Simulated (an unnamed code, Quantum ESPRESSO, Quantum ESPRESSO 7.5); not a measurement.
## Work-function anisotropy of Mo

Which face of Mo holds its electrons most tightly, and does packing explain the order?

Main program and level: Quantum ESPRESSO 7.5; plane-wave DFT, PBE, GBRV ultrasoft pseudopotentials (geometry and cross-check by the unnamed code with PAW datasets; geometry under PBE).

Experimental background.

“Anisotropic work function of elemental crystals” (2019, arxiv:1902.07811) quotes from earlier work for Mo (clean single-crystal faces): work function of (110) (clean (110) face) 4.95 eV; work function of (100) (clean (100) face, which reconstructs) 4.45 eV; work function of (111) (clean (111) face) 4.52 eV.

### 1. The structure

The cell holds 7 atoms: 7 Mo. Its edges and angles: a = 2.728 Å, b = 2.728 Å, c = 29.364 Å, α = 90.0°, β = 90.0°, γ = 70.5°. It derives from Mo. Vacuum lies along c.

### 2. Geometry from the unnamed code of (110)

A relaxation in the unnamed code fixes the structure of this slab for the runs on it.

input.yaml

```yaml
crystal:
  lattice:
    - [2.2273863607, -1.575, 0.0]
    - [2.2273863607, 1.575, 0.0]
    - [0.0, 0.0, 29.3643181644]
  atoms:
    - { symbol: Mo, position: [0.0, 0.0, 0.2724394946] }
    - { symbol: Mo, position: [0.5, 0.5, 0.3482929964] }
    - { symbol: Mo, position: [0.0, 0.0, 0.4241464982] }
    - { symbol: Mo, position: [0.5, 0.5, 0.5] }
    - { symbol: Mo, position: [0.0, 0.0, 0.5758535018] }
    - { symbol: Mo, position: [0.5, 0.5, 0.6517070036] }
    - { symbol: Mo, position: [0.0, 0.0, 0.7275605054] }
kpoints:
  mp_grid: { grid: [12, 12, 1] }
hamiltonian:
  xc: pbe
scf:
  occupations: { method: fermi_dirac, width: 0.1 }
  convergence: { dr2_threshold: 1.0e-08 }
efield:
  axis: 3
  dipole_correction: true
  ramp_position: 0.97
  ramp_width: 0.04
relax:
  f_tol: 0.01
  constraints: [{ sites: [2, 3, 4] }]
output:
  write_potential: true
  write_density: true
  volumetric_format: npy
```

Command:

```
> dft run input.yaml --threads 4 --pin off --max-ram 8192MiB --backend cpu --events-out ev --progress --plain --runs-dir out
```

Numbers of over 12 decimals in the logs are rounded to 6 here.

The program printed:

```text
Engine: dft, aarch64-unknown-linux-gnu
Pseudopotentials: kind: paw
Pseudopotential: Mo, paw, valence charge 14, recommended cutoff 420 eV (normal), Mo.paw
Functional definition: PBE
  parameter kappa = 0.804
  parameter beta = 0.066725
  exchange = pbe_x(kappa = kappa, mu = beta*pi^2/3)
  correlation = pbe_c(beta = beta)
Crystal: 7 atoms, lattice volume = 206.028 Å³
Basis set: ecut = 420 eV, 4093 PW (Γ), exchange–correlation on 40×40×400 points (8 copies of the dense FFT grid, shifted against one another)
Bands: 59, of which v1, the nominal top of the filled ones, is band 49 counted from 1 (48 counted from 0)
Symmetry: 4 space group operations
k-points: 43 of 144
Non-local potential: Mo, projectors of the file, l = 0: 3, l = 1: 2, l = 2: 2, l = 3: 1
PAW form: soft (Blöchl's): semilocal exchange-correlation on the pseudo side does not see the compensation charge
PAW one-centre angular grid: Mo, 590 points (default); XC on 64 Gauss nodes
Initial density: superposition of atomic densities (neutral atoms: chi_scale 0, normalization atom), corrected by the library's trained network
Initial wavefunctions: pseudopotential atomic-orbital guess
Functional: x = pbe(κ = 0.804, μ = 0.219515), c = pbe(β = 0.066725)
SCF iter   1: F=—  HF=-34689.752430 eV  |F-HF|=—  |Δ(HF+E_count)|=         —  Δρ=3.98e-3  dr2=2.06e-1  ethr=1.77e-3  p=0.001 e·Å  D=7.35e-4 V/Å  ΔV_dip=-0.02 eV  dr2_dipole=5.24e-3  V_vac-E_F(+/−)=4.86/4.88 eV  ⟨swp⟩=8.5  Hψ=25561  notcnv=0  defer=29
efield: sawtooth ramp at fractional position 0.9700 (set: `efield.ramp_position`, or a place that a band, a saddle search or an elastic batch's reference lends), width 0.0400; the density the first Hamiltonian is built on has a dipole p = 0.001 e·Å; the dipole correction subtracts the counter field D = 7.35e-4 V/Å, which shifts the + side's vacuum level by -0.02 eV against the − side's; the planar-averaged density in the ramp window peaks in size at 5.2e-5 e/Å³
automatic band count: the SCF goes on with 69 bands, as 59 were too few: the levels above may hold too much charge
preconditioner: auto → LDOS  [metal: Δε(μ)=0.018 eV  Ē_g=5.258 eV  σ=0.100 eV  W_gap=0.04  n_scr=22 (ndim 8)  ℏωp=16.8 eV  f_vac=0.417  D(μ)=4.87/eV (n_scr^D=18)  β→1.0]
SCF iter   2: F=—  HF=-34689.748854 eV  |F-HF|=—  |Δ(HF+E_count)|=   3.58e-3  Δρ=2.13e-3  dr2=3.88e-2  ethr=2.10e-4  p=-0.000 e·Å  D=-2.71e-6 V/Å  ΔV_dip=0.00 eV  dr2_dipole=7.87e-5  V_vac-E_F(+/−)=4.66/4.66 eV  ⟨swp⟩=2.0  Hψ=4114  notcnv=0  defer=41
SCF iter   3: F=—  HF=-34689.745314 eV  |F-HF|=—  |Δ(HF+E_count)|=   3.54e-3  Δρ=4.57e-4  dr2=1.78e-3  ethr=3.96e-5  p=0.000 e·Å  D=5.74e-5 V/Å  ΔV_dip=-0.00 eV  dr2_dipole=2.86e-6  V_vac-E_F(+/−)=4.68/4.68 eV  ⟨swp⟩=2.0  Hψ=3635  notcnv=0  defer=41
SCF iter   4: F=—  HF=-34689.745118 eV  |F-HF|=—  |Δ(HF+E_count)|=   1.96e-4  Δρ=1.37e-4  dr2=9.16e-5  ethr=1.82e-6  p=0.000 e·Å  D=2.53e-5 V/Å  ΔV_dip=-0.00 eV  dr2_dipole=4.48e-8  V_vac-E_F(+/−)=4.66/4.66 eV  ⟨swp⟩=3.0  Hψ=4200  notcnv=0  defer=41
SCF iter   5: F=—  HF=-34689.745117 eV  |F-HF|=—  |Δ(HF+E_count)|=   1.23e-6  Δρ=4.94e-5  dr2=1.46e-5  ethr=9.35e-8  p=0.000 e·Å  D=1.02e-5 V/Å  ΔV_dip=-0.00 eV  dr2_dipole=3.46e-8  V_vac-E_F(+/−)=4.66/4.66 eV  ⟨swp⟩=2.9  Hψ=4477  notcnv=0  defer=41
SCF iter   6: F=—  HF=-34689.745121 eV  |F-HF|=—  |Δ(HF+E_count)|=   3.77e-6  Δρ=2.12e-5  dr2=2.29e-6  ethr=1.49e-8  p=0.000 e·Å  D=4.00e-6 V/Å  ΔV_dip=-0.00 eV  dr2_dipole=2.70e-9  V_vac-E_F(+/−)=4.65/4.65 eV  ⟨swp⟩=2.1  Hψ=3908  notcnv=0  defer=41
SCF iter   7: F=—  HF=-34689.745021 eV  |F-HF|=—  |Δ(HF+E_count)|=   9.99e-5  Δρ=5.51e-6  dr2=1.87e-7  ethr=2.33e-9  p=0.000 e·Å  D=1.32e-6 V/Å  ΔV_dip=-0.00 eV  dr2_dipole=3.93e-10  V_vac-E_F(+/−)=4.65/4.65 eV  ⟨swp⟩=2.2  Hψ=4122  notcnv=0  defer=40
SCF iter   8: F=—  HF=-34689.745021 eV  |F-HF|=—  |Δ(HF+E_count)|=   6.85e-8  Δρ=2.01e-6  dr2=1.25e-8  ethr=1.90e-10  p=0.000 e·Å  D=7.83e-7 V/Å  ΔV_dip=-0.00 eV  dr2_dipole=2.10e-11  V_vac-E_F(+/−)=4.65/4.65 eV  ⟨swp⟩=2.7  Hψ=4685  notcnv=0  defer=40
SCF iter   9: F=-34689.745021 eV  HF=-34689.745021 eV  |F-HF|=1.01e-9  |Δ(HF+E_count)|=   1.21e-8  Δρ=5.43e-7  dr2=1.02e-9  ethr=1.02e-11  p=0.000 e·Å  D=7.41e-7 V/Å  ΔV_dip=-0.00 eV  dr2_dipole=1.75e-13  V_vac-E_F(+/−)=4.65/4.65 eV  ⟨swp⟩=9.7  Hψ=17911  notcnv=0
SCF 1 converged in 9 iterations: F = -34689.745021 eV  dr2 = 1.02e-9
  greatest PAW one-centre occupation: 0.998 electrons in one spin orbital (limit 2), on the Mo atom at site 0 (counted from 0), in its partial waves of l = 0
relax step   1: F+E_penalty+E_count = -34689.74502082 eV  Δ(F+E_penalty+E_count) = +0.000e0 eV  max|allowed force component| = 6.586e-1 eV/Å  Δτ_max = 0.0000 Å  (9 SCF iters, accepted)
Bands: 69, of which v1, the nominal top of the filled ones, is band 49 counted from 1 (48 counted from 0)
Initial density: handed on by an earlier stage of this run
Initial wavefunctions: those handed on with the density
iter 1 solved again at ethr=8.15e-4 eV; its pass at ethr=3.10e-3 eV (dr2=7.99e-1 eV) is discarded
SCF iter   1: F=—  HF=-34689.780328 eV  |F-HF|=—  |Δ(HF+E_count)|=         —  Δρ=1.21e-2  dr2=7.91e-1  ethr=8.15e-4  p=0.000 e·Å  D=4.88e-7 V/Å  ΔV_dip=-0.00 eV  dr2_dipole=1.65e-9  V_vac-E_F(+/−)=4.68/4.68 eV  ⟨swp⟩=1.4  Hψ=10749  notcnv=0  defer=65
efield: sawtooth ramp at fractional position 0.9700 (set: `efield.ramp_position`, or a place that a band, a saddle search or an elastic batch's reference lends), width 0.0400; the density the first Hamiltonian is built on has a dipole p = 0.000 e·Å; the dipole correction subtracts the counter field D = 4.88e-7 V/Å, which shifts the + side's vacuum level by -0.00 eV against the − side's; the planar-averaged density in the ramp window peaks in size at 6.1e-6 e/Å³
preconditioner: auto → LDOS  [metal: Δε(μ)=0.008 eV  Ē_g=5.397 eV  σ=0.100 eV  W_gap=0.02  n_scr=22 (ndim 8)  ℏωp=16.8 eV  f_vac=0.428  D(μ)=4.46/eV (n_scr^D=18)  β→1.0]
SCF iter   2: F=—  HF=-34689.760075 eV  |F-HF|=—  |Δ(HF+E_count)|=   2.03e-2  Δρ=6.80e-3  dr2=3.83e-1  ethr=8.07e-4  p=0.000 e·Å  D=1.16e-5 V/Å  ΔV_dip=-0.00 eV  dr2_dipole=1.62e-7  V_vac-E_F(+/−)=4.43/4.43 eV  ⟨swp⟩=2.7  Hψ=4675  notcnv=0  defer=65
SCF iter   3: F=—  HF=-34689.723497 eV  |F-HF|=—  |Δ(HF+E_count)|=   3.66e-2  Δρ=2.42e-3  dr2=4.20e-2  ethr=3.91e-4  p=0.000 e·Å  D=1.10e-5 V/Å  ΔV_dip=-0.00 eV  dr2_dipole=2.09e-8  V_vac-E_F(+/−)=4.50/4.51 eV  ⟨swp⟩=2.3  Hψ=4784  notcnv=0  defer=66
[...]
SCF iter   5: F=—  HF=-34689.794862 eV  |F-HF|=—  |Δ(HF+E_count)|=   4.29e-5  Δρ=9.70e-5  dr2=2.72e-5  ethr=5.85e-7  p=0.000 e·Å  D=1.44e-6 V/Å  ΔV_dip=-0.00 eV  dr2_dipole=2.13e-11  V_vac-E_F(+/−)=4.52/4.52 eV  ⟨swp⟩=2.5  Hψ=4289  notcnv=0  defer=88
SCF iter   6: F=—  HF=-34689.794908 eV  |F-HF|=—  |Δ(HF+E_count)|=   4.61e-5  Δρ=3.71e-5  dr2=3.07e-6  ethr=2.78e-8  p=0.000 e·Å  D=6.84e-7 V/Å  ΔV_dip=-0.00 eV  dr2_dipole=1.18e-12  V_vac-E_F(+/−)=4.53/4.53 eV  ⟨swp⟩=2.1  Hψ=4043  notcnv=0  defer=88
SCF iter   7: F=—  HF=-34689.794811 eV  |F-HF|=—  |Δ(HF+E_count)|=   9.75e-5  Δρ=1.22e-5  dr2=5.96e-7  ethr=3.14e-9  p=0.000 e·Å  D=4.75e-7 V/Å  ΔV_dip=-0.00 eV  dr2_dipole=2.45e-12  V_vac-E_F(+/−)=4.53/4.53 eV  ⟨swp⟩=2.4  Hψ=4436  notcnv=0  defer=88
SCF iter   8: F=—  HF=-34689.794811 eV  |F-HF|=—  |Δ(HF+E_count)|=   8.56e-8  Δρ=1.95e-6  dr2=1.05e-8  ethr=6.09e-10  p=0.000 e·Å  D=4.70e-7 V/Å  ΔV_dip=-0.00 eV  dr2_dipole=1.90e-13  V_vac-E_F(+/−)=4.53/4.53 eV  ⟨swp⟩=2.2  Hψ=4006  notcnv=0  defer=88
SCF iter   9: F=-34689.794811 eV  HF=-34689.794811 eV  |F-HF|=3.03e-9  |Δ(HF+E_count)|=   2.13e-8  Δρ=6.07e-7  dr2=6.00e-10  ethr=1.02e-11  p=0.000 e·Å  D=5.07e-7 V/Å  ΔV_dip=-0.00 eV  dr2_dipole=2.43e-12  V_vac-E_F(+/−)=4.53/4.53 eV  ⟨swp⟩=10.1  Hψ=19198  notcnv=0
SCF 3 converged in 9 iterations: F = -34689.794811 eV  dr2 = 6.00e-10
relax step   3: F+E_penalty+E_count = -34689.79481105 eV  Δ(F+E_penalty+E_count) = -4.979e-2 eV  max|allowed force component| = 1.704e-1 eV/Å  Δτ_max = 0.0712 Å  (9 SCF iters, accepted)
SCF iter   1: F=—  HF=-34689.798172 eV  |F-HF|=—  |Δ(HF+E_count)|=         —  Δρ=1.09e-3  dr2=6.31e-3  ethr=7.09e-5  p=0.000 e·Å  D=5.27e-7 V/Å  ΔV_dip=-0.00 eV  dr2_dipole=1.53e-11  V_vac-E_F(+/−)=4.52/4.52 eV  ⟨swp⟩=2.7  Hψ=5464  notcnv=0  defer=89
efield: sawtooth ramp at fractional position 0.9700 (set: `efield.ramp_position`, or a place that a band, a saddle search or an elastic batch's reference lends), width 0.0400; the density the first Hamiltonian is built on has a dipole p = 0.000 e·Å; the dipole correction subtracts the counter field D = 5.27e-7 V/Å, which shifts the + side's vacuum level by -0.00 eV against the − side's; the planar-averaged density in the ramp window peaks in size at 4.2e-6 e/Å³
preconditioner: auto → LDOS  [metal: Δε(μ)=0.030 eV  Ē_g=5.300 eV  σ=0.100 eV  W_gap=0.08  n_scr=22 (ndim 8)  ℏωp=16.8 eV  f_vac=0.425  D(μ)=4.55/eV (n_scr^D=18)  β→1.0]
SCF iter   2: F=—  HF=-34689.797995 eV  |F-HF|=—  |Δ(HF+E_count)|=   1.78e-4  Δρ=6.18e-4  dr2=3.09e-3  ethr=6.44e-6  p=0.000 e·Å  D=6.78e-7 V/Å  ΔV_dip=-0.00 eV  dr2_dipole=9.81e-10  V_vac-E_F(+/−)=4.55/4.55 eV  ⟨swp⟩=2.0  Hψ=4304  notcnv=0  defer=89
SCF iter   3: F=—  HF=-34689.797686 eV  |F-HF|=—  |Δ(HF+E_count)|=   3.09e-4  Δρ=2.14e-4  dr2=3.17e-4  ethr=3.15e-6  p=0.000 e·Å  D=6.37e-7 V/Å  ΔV_dip=-0.00 eV  dr2_dipole=1.41e-10  V_vac-E_F(+/−)=4.54/4.54 eV  ⟨swp⟩=2.0  Hψ=3859  notcnv=0  defer=89
SCF iter   4: F=—  HF=-34689.797629 eV  |F-HF|=—  |Δ(HF+E_count)|=   5.70e-5  Δρ=5.22e-5  dr2=1.10e-5  ethr=3.24e-7  p=0.000 e·Å  D=5.98e-7 V/Å  ΔV_dip=-0.00 eV  dr2_dipole=2.83e-11  V_vac-E_F(+/−)=4.54/4.54 eV  ⟨swp⟩=3.2  Hψ=4997  notcnv=0  defer=89
SCF iter   5: F=—  HF=-34689.797659 eV  |F-HF|=—  |Δ(HF+E_count)|=   3.02e-5  Δρ=1.73e-5  dr2=1.11e-6  ethr=1.12e-8  p=0.000 e·Å  D=5.53e-7 V/Å  ΔV_dip=-0.00 eV  dr2_dipole=1.15e-12  V_vac-E_F(+/−)=4.55/4.55 eV  ⟨swp⟩=2.7  Hψ=4687  notcnv=0  defer=89
SCF iter   6: F=—  HF=-34689.797561 eV  |F-HF|=—  |Δ(HF+E_count)|=   9.83e-5  Δρ=5.28e-6  dr2=9.60e-8  ethr=1.13e-9  p=0.000 e·Å  D=5.38e-7 V/Å  ΔV_dip=-0.00 eV  dr2_dipole=9.61e-12  V_vac-E_F(+/−)=4.55/4.55 eV  ⟨swp⟩=2.0  Hψ=3682  notcnv=0  defer=89
SCF iter   7: F=-34689.797561 eV  HF=-34689.797561 eV  |F-HF|=3.48e-9  |Δ(HF+E_count)|=   6.87e-8  Δρ=1.34e-6  dr2=7.33e-9  ethr=1.02e-11  p=0.000 e·Å  D=5.34e-7 V/Å  ΔV_dip=-0.00 eV  dr2_dipole=1.17e-12  V_vac-E_F(+/−)=4.55/4.55 eV  ⟨swp⟩=8.7  Hψ=20721  notcnv=0
SCF 4 converged in 7 iterations: F = -34689.797561 eV  dr2 = 7.33e-9
relax step   4: F+E_penalty+E_count = -34689.79756078 eV  Δ(F+E_penalty+E_count) = -2.750e-3 eV  max|allowed force component| = 3.724e-3 eV/Å  Δτ_max = 0.0102 Å  (7 SCF iters, accepted)
NSCF: frozen V_eff on 43 k-points
the band table was solved once a step of the walk had ended and its energy, with any forces and stress, was formed, with the checks that follow a solve (14046 applications of the Hamiltonian). They found nothing against the state; the energy, forces and stress were not computed again (output.eigenvalues in the input reference)
WARN: The output density's exchange-correlation potential varies sharply where the density is thin. Do not read a vacuum level from v_tot or v_xc, or from such a field of the output density. On a cell that repeats whose density bears no net charge and no dipole along the vacuum's axis use v_es (v_loc + v_h of the components); under efield.dipole_correction with no amplitude use v_es + v_field, which holds any externa [...]
SCF converged after 7 iterations
Free energy (F): -34689.797561 eV
Harris-Foulkes:  -34689.797561 eV  (|F-HF|=3.48e-9)
Internal energy: -34689.639447 eV  (E = F + TS)
E sigma→0 (E₀):  -34689.718504 eV
Entropy (-TS):   -0.158113 eV (-22.588 meV/atom)
Fermi energy:    9.139413 eV
Dipole field:    D = 0.000002 V/Å  (p = 0.000002 e·Å, saw-weighted, corrected)
Work function:   Φ+ = 4.5465 eV   Φ− = 4.5466 eV
Levels:          The Fermi level and band energies are counted from a zero that moves with the ramp; work functions are not
--- Per-component energies (eV) ---
  E_band       = -1547.947028
  E_kinetic    = 3083.368165
  E_local      = -141985.883137  (includes V_loc(G=0)·N_el)
  E_nonlocal   = 1000.989378
  E_hartree    = 69480.687207
  E_xc         = -1281.976857
  E_vxc        = -1599.702946  (∫ρ·V_xc dr)
  E_paw        = -22409.148867  (= ΣΔE_a)
  E_vpaw       = -1008.111068  (= ΣTr[D̂ρ^β])
  E_aug_tail   = 0.000295  (compensation charges beyond the density's cutoff)
  E_efield     = 0.000000  (sawtooth field / dipole correction)
  E_vefield    = -0.000057  (∫n·V_field dr)
  E_ewald      = 57422.324368
  E_smearing   = -0.158113  (= −TS)
  E_closure    = -0.000000  (closes the sum)
  Σ components = -34689.797561   (vs F -34689.797561, Δ=0.00e0)
--- Forces (eV/Å), atoms counted from 1 ---
  atom   1  Mo    -0.00000000     0.00000000    -0.00246101
  atom   2  Mo     0.00000000     0.00000000     0.00372417
  atom   3  Mo    -0.00000000     0.00000000    -0.11824028
  atom   4  Mo     0.00000000     0.00000000     0.00000001
  atom   5  Mo     0.00000000     0.00000000     0.11823940
  atom   6  Mo    -0.00000000     0.00000000    -0.00372370
  atom   7  Mo     0.00000000     0.00000000     0.00246120
  max |Σ_I F_I| component: 2.22e-7 eV/Å
--- Band table (eV; the first three rows and the last of 43) ---
  k-point 0: bands = [... 45 lower, 7.8665, 7.9448, 8.0213, 8.3682, 9.0110, 9.1513, 9.9545, 10.2651, ... 16 higher]
  k-point 1: bands = [... 45 lower, 7.7182, 8.0147, 8.1665, 8.6070, 8.6512, 9.4330, 9.4386, 9.8088, ... 16 higher]
  k-point 2: bands = [... 45 lower, 7.5766, 7.8501, 8.3850, 8.5433, 8.7322, 8.9168, 9.3079, 9.9662, ... 16 higher]
  k-point 42: bands = [... 45 lower, 9.5657, 9.6340, 10.1272, 10.2499, 10.2967, 10.4071, 10.7364, 11.4623, ... 16 higher]
--- Relaxed structure (4 steps of the walk, 3 accepted, 0 SCFs on fresh bases) ---
  F+E_penalty+E_count = -34689.79756078 eV   max|allowed force component| = 3.724e-3 eV/Å
  atoms:
    - { symbol: Mo, position: [2.2817201401903965e-18, 2.2817201401903965e-18, 0.274518] }
    - { symbol: Mo, position: [0.5, 0.5, 0.347376] }
    - { symbol: Mo, position: [0.0, 0.0, 0.424146] }
    - { symbol: Mo, position: [0.5, 0.5, 0.500000] }
    - { symbol: Mo, position: [0.0, 0.0, 0.575854] }
    - { symbol: Mo, position: [0.5, 0.5, 0.652624] }
    - { symbol: Mo, position: [-2.2817221024285183e-18, -2.2817221024285183e-18, 0.725482] }
```

It took 49 s on 4 threads of Arm Neoverse V2, shared host; peak memory 0.84 GiB.

Step by step:

| step | energy less that of the first step (eV) | largest force component (eV/Å) |
| --- | --- | --- |
| 1 | 0.0000 | 0.6586 |
| 2 | 0.0293 | 0.8573 |
| 3 | -0.0498 | 0.1704 |
| 4 | -0.0525 | 0.0037 |

Relaxation step 2 was tried and not accepted.

The atoms that moved most (Å):

| atom | dx | dy | dz | length |
| --- | --- | --- | --- | --- |
| Mo7 | 0.000 | 0.000 | -0.061 | 0.061 |
| Mo1 | 0.000 | 0.000 | 0.061 | 0.061 |
| Mo2 | 0.000 | 0.000 | -0.027 | 0.027 |
| Mo6 | 0.000 | 0.000 | 0.027 | 0.027 |

The relaxation lowers the energy by 8 meV an atom. Held were the atoms numbered 3, 4 and 5; the forces quoted are those on the free ones.

Numbers from this step:

| Item | Value |
| --- | --- |
| free energy | -34689.7976 eV |
| energy at zero smearing | -34689.7185 eV |
| smearing term TS | 0.1581 eV |
| Fermi energy | 9.139 eV |
| symmetry operations | 4 |
| work function of the upper face | 4.547 eV |
| work function of the lower face | 4.547 eV |
| dipole along the normal | 2.24e-6 e·Å |

[end of part 1 of 7]

[Logs are printed without paths, hosts, clocks, repeated set-up lines and the standing remarks that a program may print on its own settings, such as how far it seeks lower states.]

[Hosts, paths, dates, database ids (printed as entryN), source tags and the programs' standing remarks are cut or masked in the printed files.]

[Maps of the electrostatic potential energy from the unnamed code leave out the sawtooth potential of an applied field or a dipole correction, so their vacuum need not be flat; planar profiles and work functions include it.]
